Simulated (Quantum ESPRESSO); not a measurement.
## Cu3Au (Auricupride): parallel and opposed starts

Wanted: the moments of Cu3Au (Auricupride) and the energy of each order that was tried.

Method: PBE; plane waves with GBRV 1.5 PBE potentials, no spin-orbit coupling, in Quantum ESPRESSO 7.5.

## (1) Starting point

It takes space group Pm-3m (No. 221, cubic). The conventional cell has a = 3.740 Å, b = 3.740 Å, c = 3.740 Å, α = 90.00°, β = 90.00°, γ = 90.00°. Nearest to Cu lie 4 Au at 2.64 Å and 8 Cu at 2.64 Å. Au has 12 Cu at 2.64 Å nearest. Farther neighbours are not listed.

The cell comes from the Crystallography Open Database.

## (2) Run 1, typed as ferro +++

The signs are those of the starting moments on the seeded atoms, the atoms that are given a moment.

File pw.in:

```
&CONTROL
  calculation = 'scf'
  prefix = 'pwscf'
  outdir = './tmp'
  pseudo_dir = './pseudo'
  disk_io = 'nowf'
/
&SYSTEM
  ibrav = 0
  celldm(1) = 8
  nat = 4
  ntyp = 2
  ecutwfc = 40
  ecutrho = 280
  nbnd = 45
  occupations = 'smearing'
  smearing = 'fd'
  degauss = 0.00367493
  nspin = 2
  starting_magnetization(1) = 0.0263
  starting_magnetization(2) = 0
/
&ELECTRONS
  conv_thr = 8d-09
  electron_maxstep = 150
  mixing_beta = 0.3
/
ATOMIC_SPECIES
Cu     63.5460 cu_pbe_v1.2.uspp.F.UPF
Au    196.9666 au_pbe_v1.uspp.F.UPF
CELL_PARAMETERS alat
   0.8834469632625    0.0000000000000    0.0000000000000
   0.0000000000000    0.8834469632625    0.0000000000000
   0.0000000000000    0.0000000000000    0.8834469632625
ATOMIC_POSITIONS crystal
Cu      0.0000000000    0.5000000000    0.5000000000
Cu      0.5000000000    0.0000000000    0.5000000000
Cu      0.5000000000    0.5000000000    0.0000000000
Au      0.0000000000    0.0000000000    0.0000000000
K_POINTS automatic
8 8 8 0 0 0
```

Run with:

```
> OMP_NUM_THREADS=1 mpirun -n 4 pw.x -nk 4 -in pw.in > pw.out
```

Log:

```text
Program PWSCF v.7.5 starts

     Message from routine setup:
     using ibrav=0 with symmetry is DISCOURAGED, use correct ibrav instead

     K-points division:     npool     =       4
     Subspace diagonalization in iterative solution of the eigenvalue problem:

     G-vector sticks info
     --------------------
     sticks:   dense  smooth     PW     G-vecs:    dense   smooth      PW
     Sum        1109     641    193                28017    12053    2103

     Using Slab Decomposition

     bravais-lattice index     =            0
     lattice parameter (alat)  =       8.0000  a.u.
     unit-cell volume          =     353.0298 (a.u.)^3
     number of atoms/cell      =            4
     number of atomic types    =            2
     number of electrons       =        68.00
     number of Kohn-Sham states=           45
     kinetic-energy cutoff     =      40.0000  Ry
     charge density cutoff     =     280.0000  Ry
     scf convergence threshold =      8.0E-09
     mixing beta               =       0.3000
     number of iterations used =            8  plain     mixing
     Exchange-correlation= SLA  PW   PBE  PBE
                           (   1   4   3   4   0   0   0)

     celldm(1)=   8.000000  celldm(2)=   0.000000  celldm(3)=   0.000000
     celldm(4)=   0.000000  celldm(5)=   0.000000  celldm(6)=   0.000000

     crystal axes: (cart. coord. in units of alat)
               a(1) = (   0.883447   0.000000   0.000000 )
               a(2) = (   0.000000   0.883447   0.000000 )
               a(3) = (   0.000000   0.000000   0.883447 )

     reciprocal axes: (cart. coord. in units 2 pi/alat)
               b(1) = (  1.131930  0.000000  0.000000 )
               b(2) = (  0.000000  1.131930  0.000000 )
               b(3) = (  0.000000  0.000000  1.131930 )

     PseudoPot. # 1 for Cu read from file:
     cu_pbe_v1.2.uspp.F.UPF
     Pseudo is Ultrasoft + core correction, Zval = 19.0
     Generated by new atomic code, or converted to UPF format
     Using radial grid of  867 points,  6 beta functions with:
                l(1) =   0
                l(2) =   0
                l(3) =   1
                l(4) =   1
                l(5) =   2
                l(6) =   2
     Q(r) pseudized with  8 coefficients,  rinner =    1.150   1.150   1.150
                                                       1.150   1.150

     PseudoPot. # 2 for Au read from file:
     au_pbe_v1.uspp.F.UPF
     Pseudo is Ultrasoft + core correction, Zval = 11.0
     Generated by new atomic code, or converted to UPF format
     Using radial grid of  985 points,  7 beta functions with:
                l(1) =   0
                l(2) =   0
                l(3) =   1
                l(4) =   1
                l(5) =   2
                l(6) =   2
                l(7) =   3
     Q(r) pseudized with  6 coefficients,  rinner =    1.900   1.900   1.900
                                                       1.900   1.900   1.900
                                                       1.900

     atomic species   valence    mass     pseudopotential
     Cu               19.00    63.54600     Cu( 1.00)
     Au               11.00   196.96660     Au( 1.00)

     Starting magnetic structure
     atomic species   magnetization
     Cu              0.026
     Au              0.000

     48 Sym. Ops., with inversion, found

   Cartesian axes

     site n.     atom                  positions (alat units)
         1        Cu     tau(   1) = (   0.0000000   0.4417235   0.4417235  )
         2        Cu     tau(   2) = (   0.4417235   0.0000000   0.4417235  )
         3        Cu     tau(   3) = (   0.4417235   0.4417235   0.0000000  )
         4        Au     tau(   4) = (   0.0000000   0.0000000   0.0000000  )

     number of k points=    35  Fermi-Dirac smearing, width (Ry)=  0.0037
                       cart. coord. in units 2pi/alat
        k(    1) = (   0.0000000   0.0000000   0.0000000), wk =   0.0019531
        k(    2) = (   0.0000000   0.0000000   0.1414912), wk =   0.0117188
        k(    3) = (   0.0000000   0.0000000   0.2829825), wk =   0.0117188
        k(    4) = (   0.0000000   0.0000000   0.4244737), wk =   0.0117188
        k(    5) = (   0.0000000   0.0000000  -0.5659649), wk =   0.0058594
        [... 30 further k-points ...]

     Dense  grid:    28017 G-vectors     FFT dimensions: (  40,  40,  40)

     Smooth grid:    12053 G-vectors     FFT dimensions: (  30,  30,  30)

     Check: negative core charge=   -0.000002
     Generating pointlists ...
     new r_m :   0.2577 (alat units)  2.0615 (a.u.) for type    1
     new r_m :   0.2577 (alat units)  2.0615 (a.u.) for type    2

     Initial potential from superposition of free atoms

     starting charge      64.9999, renormalised to      68.0000
     Starting wfcs are   48 randomized atomic wfcs

     Self-consistent Calculation

     iteration #  1     ecut=    40.00 Ry     beta= 0.30
     Davidson diagonalization with overlap
     ethr =  1.00E-02,  avg # of iterations =  3.9

     total energy              =   -1324.31175093 Ry
     estimated scf accuracy    <       8.04723844 Ry

     total magnetization       =     0.48 Bohr mag/cell
     absolute magnetization    =     0.65 Bohr mag/cell

     iteration #  2     ecut=    40.00 Ry     beta= 0.30
     Davidson diagonalization with overlap
     ethr =  1.00E-02,  avg # of iterations =  2.1

     total energy              =   -1326.07393659 Ry
     estimated scf accuracy    <       1.88614207 Ry

     total magnetization       =     0.05 Bohr mag/cell
     absolute magnetization    =     0.16 Bohr mag/cell

     iteration #  3     ecut=    40.00 Ry     beta= 0.30
     Davidson diagonalization with overlap
     ethr =  2.77E-03,  avg # of iterations =  1.2

     total energy              =   -1326.33349394 Ry
     estimated scf accuracy    <       0.06068585 Ry

     total magnetization       =     0.10 Bohr mag/cell
     absolute magnetization    =     0.20 Bohr mag/cell

     [... further iterations left out ...]

     iteration #  9     ecut=    40.00 Ry     beta= 0.30
     Davidson diagonalization with overlap
     ethr =  1.94E-07,  avg # of iterations =  1.9

     total energy              =   -1326.34493893 Ry
     estimated scf accuracy    <       0.00000376 Ry

     total magnetization       =    -0.00 Bohr mag/cell
     absolute magnetization    =     0.00 Bohr mag/cell

     iteration # 10     ecut=    40.00 Ry     beta= 0.30
     Davidson diagonalization with overlap
     ethr =  5.54E-09,  avg # of iterations =  3.0

     total energy              =   -1326.34493922 Ry
     estimated scf accuracy    <       0.00000675 Ry

     total magnetization       =     0.00 Bohr mag/cell
     absolute magnetization    =     0.00 Bohr mag/cell

     iteration # 11     ecut=    40.00 Ry     beta= 0.30
     Davidson diagonalization with overlap
     ethr =  5.54E-09,  avg # of iterations =  2.2

     total energy              =   -1326.34494081 Ry
     estimated scf accuracy    <       0.00000030 Ry

     total magnetization       =    -0.00 Bohr mag/cell
     absolute magnetization    =     0.00 Bohr mag/cell

     iteration # 12     ecut=    40.00 Ry     beta= 0.30
     Davidson diagonalization with overlap
     ethr =  4.38E-10,  avg # of iterations =  1.7

     Magnetic moment per site  (integrated on atomic sphere of radius R)
     atom   1 (R=0.258)  charge= 17.9628  magn= -0.0000
     atom   2 (R=0.258)  charge= 17.9628  magn= -0.0000
     atom   3 (R=0.258)  charge= 17.9628  magn= -0.0000
     atom   4 (R=0.258)  charge=  8.7608  magn=  0.0000

     End of self-consistent calculation

     [... lines left out ...]
     the Fermi energy is    16.1852 ev

!    total energy              =   -1326.34494096 Ry
     estimated scf accuracy    <          5.9E-09 Ry
     smearing contrib. (-TS)   =      -0.00095356 Ry
     internal energy E=F+TS    =   -1326.34398740 Ry

     The total energy is F=E-TS. E is the sum of the following terms:
     one-electron contribution =    -861.87194005 Ry
     hartree contribution      =     479.52503941 Ry
     xc contribution           =    -178.76583518 Ry
     ewald contribution        =    -765.23125158 Ry

     total magnetization       =    -0.00 Bohr mag/cell
     absolute magnetization    =     0.00 Bohr mag/cell

     convergence has been achieved in  12 iterations

=------------------------------------------------------------------------------=
   JOB DONE.
=------------------------------------------------------------------------------=
```

Run time: 18 s. Hardware: 4 MPI ranks of Intel Xeon 6975P-C (Granite Rapids), shared host; peak memory 0.46 GiB.

The spin moment in the atom's sphere vanishes on all atoms.

This step gave:

- smearing term TS: 0.01297 eV
- magnetization: 0 μB
- absolute magnetization: 0 μB
- final state: non-magnetic

Valence density in the ac plane at fractional y = 0.000, with atoms of Cu and Au within 0.2 Å of it. It is the smooth field of the valence electrons, not physical close to the nuclei.

Values in e/Å³, 13 rows by 14 columns, each cell a mean:
```
 4  3  2  1  0  0  0  0  0  0  1  1  3  4
 3  2  2  1  0  0  0  0  0  0  0  1  2  3
 1  1  1  0  0  0  0  0  0  0  0  1  1  1
 1  0  0  0  0  1  1  1  1  0  0  0  0  0
 0  0  0  0  1  2  7 11  6  1  0  0  0  0
 0  0  0  0  1  8 30 48 23  4  1  0  0  0
 0  0  0  0  1  9 39 63 29  5  1  0  0  0
 0  0  0  0  1  4 13 20 10  2  1  0  0  0
 0  0  0  0  0  1  2  3  2  1  0  0  0  0
 1  1  1  0  0  0  0  0  0  0  0  0  1  1
 2  2  1  1  0  0  0  0  0  0  0  1  1  2
 4  3  2  1  0  0  0  0  0  0  1  1  2  3
 5  4  3  1  1  0  0  0  0  0  1  2  3  4
```
Columns run along a (3.7 Å), rows up along c (3.7 Å). Atoms in or near the plane, at fractional coordinates: Cu at (0.50, 0.50), Au at (0.00, 0.00).

## (3) Run 2 (antiferro q=(1/2,1/2,1/2) +−+−+−)

This order needs a doubled cell of 8 atoms. The wavevector q is in fractions of the reciprocal vectors of the crystal's primitive cell, as the cells of these inputs are built from it; moments change sign between cells as cos(2π q·R).

File pw.in:

```
&CONTROL
  calculation = 'scf'
  prefix = 'pwscf'
  outdir = './tmp'
  pseudo_dir = './pseudo'
  disk_io = 'nowf'
/
&SYSTEM
  ibrav = 0
  celldm(1) = 8
  nat = 8
  ntyp = 3
  ecutwfc = 40
  ecutrho = 280
  nbnd = 83
  occupations = 'smearing'
  smearing = 'fd'
  degauss = 0.00367493
  nspin = 2
  starting_magnetization(1) = 0.0263
  starting_magnetization(2) = -0.0263
  starting_magnetization(3) = 0
/
&ELECTRONS
  conv_thr = 1.6d-08
  electron_maxstep = 150
  mixing_beta = 0.3
/
ATOMIC_SPECIES
Cu1    63.5460 cu_pbe_v1.2.uspp.F.UPF
Cu2    63.5460 cu_pbe_v1.2.uspp.F.UPF
Au    196.9666 au_pbe_v1.uspp.F.UPF
CELL_PARAMETERS alat
   1.7668939265251    0.0000000000000    0.0000000000000
   0.8834469632625    0.8834469632625    0.0000000000000
   0.8834469632625    0.0000000000000    0.8834469632625
ATOMIC_POSITIONS crystal
Cu1     0.5000000000    0.5000000000    0.5000000000
Cu2     0.0000000000    0.5000000000    0.5000000000
Cu1     0.0000000000    0.0000000000    0.5000000000
Cu2     0.5000000000    0.0000000000    0.5000000000
Cu1     0.0000000000    0.5000000000    0.0000000000
Cu2     0.5000000000    0.5000000000    0.0000000000
Au      0.0000000000    0.0000000000    0.0000000000
Au      0.5000000000    0.0000000000    0.0000000000
K_POINTS automatic
4 8 8 0 0 0
```

Log:

```text
[banner, memory and clock lines left out]
Program PWSCF v.7.5 starts

     Message from routine setup:
     using ibrav=0 with symmetry is DISCOURAGED, use correct ibrav instead

     bravais-lattice index     =            0
     lattice parameter (alat)  =       8.0000  a.u.
     unit-cell volume          =     706.0597 (a.u.)^3
     number of atoms/cell      =            8
     number of atomic types    =            3
     number of electrons       =       136.00
     number of Kohn-Sham states=           83
     kinetic-energy cutoff     =      40.0000  Ry
     charge density cutoff     =     280.0000  Ry
     scf convergence threshold =      1.6E-08
     mixing beta               =       0.3000
     number of iterations used =            8  plain     mixing
     Exchange-correlation= SLA  PW   PBE  PBE
                           (   1   4   3   4   0   0   0)

     celldm(1)=   8.000000  celldm(2)=   0.000000  celldm(3)=   0.000000
     celldm(4)=   0.000000  celldm(5)=   0.000000  celldm(6)=   0.000000

     crystal axes: (cart. coord. in units of alat)
               a(1) = (   1.766894   0.000000   0.000000 )
               a(2) = (   0.883447   0.883447   0.000000 )
               a(3) = (   0.883447   0.000000   0.883447 )

     reciprocal axes: (cart. coord. in units 2 pi/alat)
               b(1) = (  0.565965 -0.565965 -0.565965 )
               b(2) = (  0.000000  1.131930  0.000000 )
               b(3) = (  0.000000  0.000000  1.131930 )

     PseudoPot. # 1 for Cu read from file:
     cu_pbe_v1.2.uspp.F.UPF
     Pseudo is Ultrasoft + core correction, Zval = 19.0

     PseudoPot. # 2 for Cu read from file:
     cu_pbe_v1.2.uspp.F.UPF
     Pseudo is Ultrasoft + core correction, Zval = 19.0

     PseudoPot. # 3 for Au read from file:
     au_pbe_v1.uspp.F.UPF
     Pseudo is Ultrasoft + core correction, Zval = 11.0

     atomic species   valence    mass     pseudopotential
     Cu1              19.00    63.54600     Cu( 1.00)
     Cu2              19.00    63.54600     Cu( 1.00)
     Au               11.00   196.96660     Au( 1.00)

     Starting magnetic structure
     atomic species   magnetization
     Cu1             0.026
     Cu2            -0.026
     Au              0.000

     12 Sym. Ops., with inversion, found

   Cartesian axes

     site n.     atom                  positions (alat units)
         1        Cu1    tau(   1) = (   1.7668939   0.4417235   0.4417235  )
         2        Cu2    tau(   2) = (   0.8834470   0.4417235   0.4417235  )
         3        Cu1    tau(   3) = (   0.4417235   0.0000000   0.4417235  )
         4        Cu2    tau(   4) = (   1.3251704   0.0000000   0.4417235  )
         5        Cu1    tau(   5) = (   0.4417235   0.4417235   0.0000000  )
         6        Cu2    tau(   6) = (   1.3251704   0.4417235   0.0000000  )
         7        Au     tau(   7) = (   0.0000000   0.0000000   0.0000000  )
         8        Au     tau(   8) = (   0.8834470   0.0000000   0.0000000  )

     number of k points=    35  Fermi-Dirac smearing, width (Ry)=  0.0037
                       cart. coord. in units 2pi/alat
        k(    1) = (   0.0000000   0.0000000   0.0000000), wk =   0.0039062
        k(    2) = (   0.0000000   0.0000000   0.1414912), wk =   0.0234375
        k(    3) = (   0.0000000   0.0000000   0.2829825), wk =   0.0234375
        k(    4) = (   0.0000000   0.0000000   0.4244737), wk =   0.0234375
        k(    5) = (   0.0000000   0.0000000  -0.5659649), wk =   0.0117188
        [... 30 further k-points ...]

     Dense  grid:    55849 G-vectors     FFT dimensions: (  75,  54,  54)

     Smooth grid:    24045 G-vectors     FFT dimensions: (  60,  45,  45)

     Check: negative core charge=   -0.000002
     Generating pointlists ...
     new r_m :   0.2577 (alat units)  2.0615 (a.u.) for type    1
     new r_m :   0.2577 (alat units)  2.0615 (a.u.) for type    2
     new r_m :   0.2577 (alat units)  2.0615 (a.u.) for type    3

     Initial potential from superposition of free atoms

     starting charge     129.9997, renormalised to     136.0000
     Starting wfcs are   96 randomized atomic wfcs

     Self-consistent Calculation

     iteration #  1     ecut=    40.00 Ry     beta= 0.30
     Davidson diagonalization with overlap
     ethr =  1.00E-02,  avg # of iterations =  3.1

     total energy              =   -2648.81524898 Ry
     estimated scf accuracy    <      15.63303922 Ry

     total magnetization       =     0.00 Bohr mag/cell
     absolute magnetization    =     1.40 Bohr mag/cell

     iteration #  2     ecut=    40.00 Ry     beta= 0.30
     Davidson diagonalization with overlap
     ethr =  1.00E-02,  avg # of iterations =  2.2

     total energy              =   -2652.21541964 Ry
     estimated scf accuracy    <       3.22601651 Ry

     total magnetization       =    -0.00 Bohr mag/cell
     absolute magnetization    =     0.33 Bohr mag/cell

     [... further iterations left out ...]

     iteration # 13     ecut=    40.00 Ry     beta= 0.30
     Davidson diagonalization with overlap
     ethr =  4.81E-10,  avg # of iterations =  2.0

     total energy              =   -2652.68988148 Ry
     estimated scf accuracy    <       0.00000040 Ry

     total magnetization       =    -0.00 Bohr mag/cell
     absolute magnetization    =     0.00 Bohr mag/cell

     iteration # 14     ecut=    40.00 Ry     beta= 0.30
     Davidson diagonalization with overlap
     ethr =  2.95E-10,  avg # of iterations =  2.0

     Magnetic moment per site  (integrated on atomic sphere of radius R)
     atom   1 (R=0.258)  charge= 17.9632  magn=  0.0000
     atom   2 (R=0.258)  charge= 17.9631  magn= -0.0000
     atom   3 (R=0.258)  charge= 17.9631  magn=  0.0000
     atom   4 (R=0.258)  charge= 17.9632  magn= -0.0000
     atom   5 (R=0.258)  charge= 17.9631  magn=  0.0000
     atom   6 (R=0.258)  charge= 17.9632  magn= -0.0000
     atom   7 (R=0.258)  charge=  8.7610  magn=  0.0000
     atom   8 (R=0.258)  charge=  8.7613  magn=  0.0000

     End of self-consistent calculation

     [... lines left out ...]
     the Fermi energy is    16.1851 ev

!    total energy              =   -2652.68988161 Ry
     estimated scf accuracy    <          9.7E-09 Ry
     smearing contrib. (-TS)   =      -0.00190711 Ry
     internal energy E=F+TS    =   -2652.68797450 Ry

     The total energy is F=E-TS. E is the sum of the following terms:
     one-electron contribution =   -1723.74674053 Ry
     hartree contribution      =     959.05308478 Ry
     xc contribution           =    -357.53181560 Ry
     ewald contribution        =   -1530.46250316 Ry

     total magnetization       =    -0.00 Bohr mag/cell
     absolute magnetization    =     0.00 Bohr mag/cell

     convergence has been achieved in  14 iterations
```

Elapsed: 2.2 min, on 4 MPI ranks; peak memory 1 GiB.

The spin moment in the atom's sphere vanishes on all atoms.

Numbers from this step:

- smearing term TS: 0.02595 eV
- magnetization: 0 μB
- absolute magnetization: 0 μB
- final state: non-magnetic

Valence density in the ac plane at fractional y = 0.000, with atoms of Cu and Au within 0.2 Å of it. It is the smooth field of the valence electrons, not physical close to the nuclei.

Ten steps, logarithmic in the rise over the least value, from '_' (0 e/Å³) to '@' (61 e/Å³), each cell a mean:
```
====--..________..--====--::__________::--
------::__________..::----::..__________::
..::::::..__________..::::::..____________
__......______....______......______....__
..____________..--==::____________..::==--
++..__________..++####--____________--**%%
@@++..__________--%%@@%%--__________..++@@
@@##--__________..==%%@@++..__________::**
++**==..__________..--**++::____________::
..::::..______________..::..______________
____________....::..______________..::....
..__________..::----::..__________..::--::
--::__________::--==--::..________..::--==
==--..________..::======::..________::--==
```
Columns run along a (7.5 Å), rows up along c (5.3 Å). Atoms in or near the plane, at fractional coordinates: Cu at (0.00, 0.50), Cu at (0.50, 0.50), Au at (0.00, 0.00), Au at (0.50, 0.00).

(Part 1 of 2 ends here.)

[Logs and program files are shortened in this print: banners, set-up blocks, solver, clock and traceback lines can be left out without a mark of their own.]

[Logs are printed without paths, hosts, clocks, repeated set-up lines and the standing remarks that a program may print on its own settings, such as how far it seeks lower states.]

[Hosts, paths, dates, database ids (printed as entryN), source tags and the programs' standing remarks are cut or masked in the printed files.]

[Where a cell is said to come from a database of computed structures, the database is the Materials Project.]
